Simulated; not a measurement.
# Cost against accuracy in the optics of NbTeN

Aim: to see which settings the spectrum of NbTeN depends on, and what each costs.

Calculated with an electronic-structure code; DFT, PBE, plane-wave PAW, default files, scalar-relativistic, independent-particle optical response without local fields.

**1. Starting point**

The cell holds 6 atoms: 2 Te, 2 Nb and 2 N. Its edges and angles: a = 3.584 Å, b = 3.584 Å, c = 35.308 Å, α = 90.0°, β = 90.0°, γ = 90.0°. It derives from NbTeN. One layer cut from layered NbTeN. Vacuum lies along c. The height across the vacuum is the one that the program set for its solve, not the one typed.

**2. Relaxation**

Spectra hang on bond lengths, so the cell is first brought to its minimum.

This step: DFT, PBE, plane-wave PAW, default files, scalar-relativistic, relaxation.

File input.yaml:

```yaml
crystal:
  lattice:
    - [3.584273, 0.0, 0.0]
    - [0.0, 3.584273, 0.0]
    - [0.0, 0.0, 21.753876]
  atoms:
    - { symbol: Te, position: [0.0, 0.0, 0.36775056] }
    - { symbol: Te, position: [0.5, 0.5, 0.63224944] }
    - { symbol: Nb, position: [0.5, 0.5, 0.4498096] }
    - { symbol: Nb, position: [0.0, 0.0, 0.5501904] }
    - { symbol: "N", position: [0.5, 0.0, 0.5] }
    - { symbol: "N", position: [0.0, 0.5, 0.5] }
  periodic: [true, true, false]
kpoints:
  mp_grid: { grid: [8, 8, 1] }
scf:
  occupations: { method: fermi_dirac, width: 0.05 }
hamiltonian:
  xc: pbe
  pseudopotentials: { kind: paw }
output:
  forces: true
  stress: true
relax:
  f_tol: 0.02
  max_steps: 50
  cell: {}
```

Started as:

```
$ dft run input.yaml --threads 4 --pin off --max-ram 8192MiB --backend cpu --events-out ev --progress --plain --runs-dir out
```

Numbers of over 12 decimals in the logs are rounded to 6 here.

What it wrote:

```text
[...]
cell:  # Å, volume = 450.8962 Å³
    - [3.573578, 0, 0.0]
    - [0, 3.573578, 0.0]
    - [0.0, 0.0, 35.307752]
  atoms:
    - { symbol: Te, position: [0, 0, 0.226883] }
    - { symbol: Te, position: [0.5, 0.5, 0.389239] }
    - { symbol: Nb, position: [0.5, 0.5, 0.277830] }
    - { symbol: Nb, position: [0, 0, 0.338292] }
    - { symbol: N, position: [0.5, 0, 0.308061] }
    - { symbol: N, position: [0, 0.5, 0.308061] }
[key lines of the parts left out:]
SCF converged after 7 iterations
Free energy (F): -23835.895520 eV
Fermi energy:    -4.973801 eV
P = ½ c Tr σ = -0.0043 N/m
```

Wall time 18 s (4 threads of Intel Xeon Platinum 8488C (Sapphire Rapids), shared host); peak memory 1 GiB.

With the open boundary the program solves in a cell lengthened to 35.3 Å along the normal; volumes below are of that cell.

Step by step:

```csv
step,energy less that of the first step (eV),largest force component (eV/Å),volume (Å³)
1,0.0000,0.5489,453.60
2,-0.0179,0.1007,450.91
3,-0.0190,0.0535,449.89
4,-0.0195,0.0031,450.90
5*,-0.0187,0.0030,450.90
```

Relaxation steps marked * repeat the geometry before them on a plane-wave basis chosen anew for their cell, so energy and pressure can jump there.

The run keeps the 16 symmetry operations that it works with, so distortions that break them were not tested.

```
cell as run  before  after  change
      a (Å)   3.584  3.574  -0.3 %
      b (Å)   3.584  3.574  -0.3 %
```

The atoms that moved most (Å, along periodic axes as changes of fractional coordinates times the final cell, across vacuum about the mean position):

| atom | dx | dy | dz | length |
| --- | --- | --- | --- | --- |
| Nb3 | 0.000 | 0.000 | 0.024 | 0.024 |
| Nb4 | 0.000 | 0.000 | -0.024 | 0.024 |
| Te1 | 0.000 | 0.000 | 0.011 | 0.011 |
| Te2 | 0.000 | 0.000 | -0.011 | 0.011 |

Final coordinates:

```cif
data_structure
_symmetry_space_group_name_H-M 'P 1'
_symmetry_Int_Tables_number 1
_cell_length_a 3.5736
_cell_length_b 3.5736
_cell_length_c 35.3078
_cell_angle_alpha 90.000
_cell_angle_beta 90.000
_cell_angle_gamma 90.000
_cell_volume 450.90
loop_
_atom_site_label
_atom_site_type_symbol
_atom_site_fract_x
_atom_site_fract_y
_atom_site_fract_z
_atom_site_occupancy
Te1 Te 0.00000 0.00000 0.22688 1
Te2 Te 0.50000 0.50000 0.38924 1
Nb3 Nb 0.50000 0.50000 0.27783 1
Nb4 Nb 0.00000 0.00000 0.33829 1
N5 N 0.50000 0.00000 0.30806 1
N6 N 0.00000 0.50000 0.30806 1
```

The relaxation ends with a largest force component of 0.0030 eV/Å.

**3. Spectrum**

With the density converged, the vertical transitions are summed over the zone.

This step: DFT, PBE, plane-wave PAW, default files, scalar-relativistic, independent-particle optical response without local fields.

File input.yaml:

```yaml
crystal:
  lattice:
    - [3.5735777235, 0.0, 0.0]
    - [0.0, 3.5735777235, 0.0]
    - [0.0, 0.0, 20.73]
  atoms:
    - { symbol: Te, position: [0.0, 0.0, 0.3617356687] }
    - { symbol: Te, position: [0.5, 0.5, 0.6382643313] }
    - { symbol: Nb, position: [0.5, 0.5, 0.4485099637] }
    - { symbol: Nb, position: [0.0, 0.0, 0.5514900363] }
    - { symbol: "N", position: [0.5, 0.0, 0.5] }
    - { symbol: "N", position: [0.0, 0.5, 0.5] }
kpoints:
  mp_grid: { grid: [10, 10, 1] }
scf:
  occupations: { method: fermi_dirac, width: 0.1 }
hamiltonian:
  xc: pbe
  pseudopotentials: { kind: paw }
output:
  optics:
    e_range: [0, 12]
    de: 0.05
    sigma: 0.05
    drude_damping: 0.05
    nscf_kmesh: { grid: [14, 14, 1] }
    bands: { spectra_wanted_up_to: 12 }
```

What it wrote:

```text
[...]
Crystal: 6 atoms, lattice volume = 264.732 Å³
Basis set: ecut = 420 eV, 5137 PW (Γ)
Bands: 41, of which v1, the nominal top of the filled ones, is band 34 counted from 1 (33 counted from 0)
[...]
k-points: 21 of 100
[...]
SCF 1 converged in 10 iterations: F = -23835.919928 eV  dr2 = 7.65e-12
[...]
SCF converged after 10 iterations
Free energy (F): -23835.919928 eV
[...]
Fermi energy:    2.440431 eV
[...]
(head of the table of spectra)
# intraband_term = drude
# n_periodic_directions = 2
# eps1_interband_at_0(xx yy zz xy xz yz) = 69.847337 69.847337 10.176740 0.000000 0.000000 0.000000
# eps1_interband_at_0_completed(xx yy zz) = 69.896422 69.896422 10.230582
# k_sum = mesh_cells
# eps2_relative_error = 0.0031
# drude_weight_relative_error = 0.0068
# eps1_interband_at_0_relative_error = 0.0068
# f_sum_interband_n_eff(xx yy zz) = 41.126600 41.126600 41.340177
# f_sum_interband_n_eff_momentum_only(xx yy zz) = 34.566976 34.566976 34.804934
# fermi_ev = 2.454853
# fermi_mp_grid = 14 14 1
# fermi_mp_shift = 0 0 0
# occupation_method = fermi_dirac
# smearing_width_ev = 1e-1
# drude_damping_ev = 5e-2
# drude_plasma_energy_squared_ev2(xx yy zz xy xz yz) = 5.571826 5.571826 0.000000 0.000000 0.000000 0.000000
# drude_plasma_energy_ev(xx yy zz) = 2.360472 2.360472 0.000000
# f_sum_intraband_n_eff(xx yy zz) = 1.069766 1.069766 0.000000
# f_sum_n_eff(xx yy zz) = 42.196366 42.196366 41.340177 of n_electrons = 68.000000
```

The job ended after 39 s (4 threads; peak memory 1.7 GiB; 2.5 min of CPU time).

Numbers from this step:

* strongest absorbance peak: 3.188 eV
* peak absorbance: 26.30 %
* bands summed: 95
* spectra valid up to: 19.17 eV
* program's estimate of the k-sum error in Im epsilon: 0.31 %
* electrons in the f-sum: 42.20

The absorbance of the free sheet, E ∥ x or y has structure finer than the step of the table below, so its rows give means over 0.25 eV, whole bins alone (the curve runs from 0.3 to 12 eV). Peaks (eV: height): 0.500: 7.95, 2.550: 22.5, 3.200: 26.2, 4.350: 21.1, 5.350: 18.2, 7.300: 17.6, 8.100: 21.4.

Table of absorbance of the free sheet, E ∥ x or y by photon energy; means over each step:

photon energy (eV), absorbance of the free sheet, E ∥ x or y (%) and a bar from the least value:
```
     0.50        7.1 ####
     0.75        5.1 #
     1.00        4.7 
     1.25        8.7 ######
     1.50        8.5 ######
     1.75        9.1 #######
     2.00       13.1 #############
     2.25       16.5 ###################
     2.50       20.6 #########################
     2.75       20.5 #########################
     3.00       23.7 ##############################
     3.25       22.3 ############################
     3.50       17.0 ###################
     3.75       16.7 ###################
     4.00       19.0 #######################
     4.25       20.4 #########################
     4.50       17.9 #####################
     4.75       16.8 ###################
     5.00       15.5 #################
     5.25       17.1 ####################
     5.50       13.8 ##############
     5.75       12.9 #############
     6.00       13.8 ##############
     6.25       12.6 ############
     6.50       14.3 ###############
     6.75       15.0 ################
     7.00       14.1 ###############
     7.25       16.4 ##################
     7.50       14.8 ################
     7.75       19.2 #######################
     8.00       20.6 #########################
     8.25       20.2 ########################
     8.50       19.5 #######################
     8.75       16.7 ###################
     9.00       14.7 ################
     9.25       13.8 ##############
     9.50       12.6 ############
     9.75       11.1 ##########
    10.00       10.3 #########
    10.25        9.3 #######
    10.50        8.2 ######
    10.75        7.5 ####
    11.00        6.0 ##
    11.25        5.5 #
    11.50        5.3 #
    11.75        5.8 ##
```

**4. Functional PBEsol**

Another local or semilocal functional on the same cell shows how much of the result is the choice of functional.

This step: DFT, PBEsol, plane-wave PAW, default files, scalar-relativistic, independent-particle optical response without local fields.

Edit input.yaml of step 3 so:

```diff
@@ -17,3 +17,3 @@
 hamiltonian:
-  xc: pbe
+  xc: pbesol
   pseudopotentials: { kind: paw }
```

What it wrote:

```text
[...]
Crystal: 6 atoms, lattice volume = 264.732 Å³
Basis set: ecut = 420 eV, 5137 PW (Γ)
Bands: 41, of which v1, the nominal top of the filled ones, is band 34 counted from 1 (33 counted from 0)
[...]
k-points: 21 of 100
[...]
SCF 1 converged in 11 iterations: F = -23554.721255 eV  dr2 = 8.20e-13
[...]
SCF converged after 11 iterations
Free energy (F): -23554.721255 eV
[...]
Fermi energy:    2.343930 eV
[...]
(head of the table of spectra)
# intraband_term = drude
# n_periodic_directions = 2
[...]
# eps1_interband_at_0_completed(xx yy zz) = 71.804100 71.804100 10.327443
# k_sum = mesh_cells
# eps2_relative_error = 0.0033
# drude_weight_relative_error = 0.0069
# eps1_interband_at_0_relative_error = 0.0069
# f_sum_interband_n_eff(xx yy zz) = 41.200042 41.200042 41.450744
# f_sum_interband_n_eff_momentum_only(xx yy zz) = 34.671762 34.671762 34.944454
# fermi_ev = 2.357976
# fermi_mp_grid = 14 14 1
# fermi_mp_shift = 0 0 0
# occupation_method = fermi_dirac
# smearing_width_ev = 1e-1
# drude_damping_ev = 5e-2
[...]
# drude_plasma_energy_ev(xx yy zz) = 2.397474 2.397474 0.000000
# f_sum_intraband_n_eff(xx yy zz) = 1.103567 1.103567 0.000000
# f_sum_n_eff(xx yy zz) = 42.303610 42.303610 41.450744 of n_electrons = 68.000000
```

The job ended after 55 s (4 threads; peak memory 1.7 GiB).

Numbers from this step:

* strongest absorbance peak: 3.170 eV
* peak absorbance: 26.13 %
* program's estimate of the k-sum error in Im epsilon: 0.33 %
* electrons in the f-sum: 42.30

The absorbance of the free sheet has structure finer than the step of the table below, so its rows give means over 0.5 eV, whole bins alone (the curve runs from 0.3 to 12 eV). Peaks (eV: height): base run 0.50: 7.95, 2.55: 22.5, 3.20: 26.2, 4.35: 21.1, 5.35: 18.2, 7.30: 17.6, 8.10: 21.4; functional PBEsol 2.55: 22.5, 3.15: 26.0, 4.35: 21.3, 5.35: 18.4, 6.60: 16.4, 7.30: 18.2, 8.10: 21.3.

The runs together. The absorbance of the free sheet by photon energy; means over each step:

| photon energy (eV) | base run (%) | functional PBEsol (%) |
| --- | --- | --- |
| 1.0 | 5.38 | 5.63 |
| 1.5 | 8.86 | 8.83 |
| 2.0 | 12.9 | 13.1 |
| 2.5 | 19.6 | 19.7 |
| 3.0 | 23.5 | 23.8 |
| 3.5 | 17.6 | 17.6 |
| 4.0 | 18.6 | 18.6 |
| 4.5 | 18.4 | 18.4 |
| 5.0 | 16.1 | 16.2 |
| 5.5 | 14.4 | 14.4 |
| 6.0 | 13.5 | 13.5 |
| 6.5 | 14.2 | 14.4 |
| 7.0 | 14.5 | 14.6 |
| 7.5 | 16.4 | 16.5 |
| 8.0 | 20.3 | 19.9 |
| 8.5 | 19.1 | 19.0 |
| 9.0 | 14.8 | 14.7 |
| 9.5 | 12.6 | 12.6 |
| 10.0 | 10.3 | 10.4 |
| 10.5 | 8.39 | 8.32 |
| 11.0 | 6.25 | 6.31 |
| 11.5 | 5.40 | 5.33 |

The strongest peak goes from 3.19 to 3.17 eV, at 1.4 times the base run's time.

**5. Summary of results**

```
strongest absorbance peak : 3.19 eV
peak absorbance           : 26.3 %
```

In the base run the highest peak of the absorbance, the carriers’ rise at the lowest energies apart, is 26.3 % of normally incident light, at 3.19 eV (E ∥ x, up to 12 eV). The carriers' damping of 0.05 eV is typed, not computed; it shapes the response at the lowest energies. Spin-orbit coupling is left out although heavy atoms are present. In the base run the cell is 20.7 Å high, and the in-plane polarisability is (ε − 1) times that height over 4π; a run in another cell uses its own height. The Fermi-Dirac width of 0.1 eV acts as an electron temperature of 1200 K in the carriers' term.

[Logs are printed without paths, hosts, clocks, repeated set-up lines and the standing remarks that a program may print on its own settings, such as how far it seeks lower states.]

[Hosts, paths, dates, database ids (printed as entryN), source tags and the programs' standing remarks are cut or masked in the printed files.]
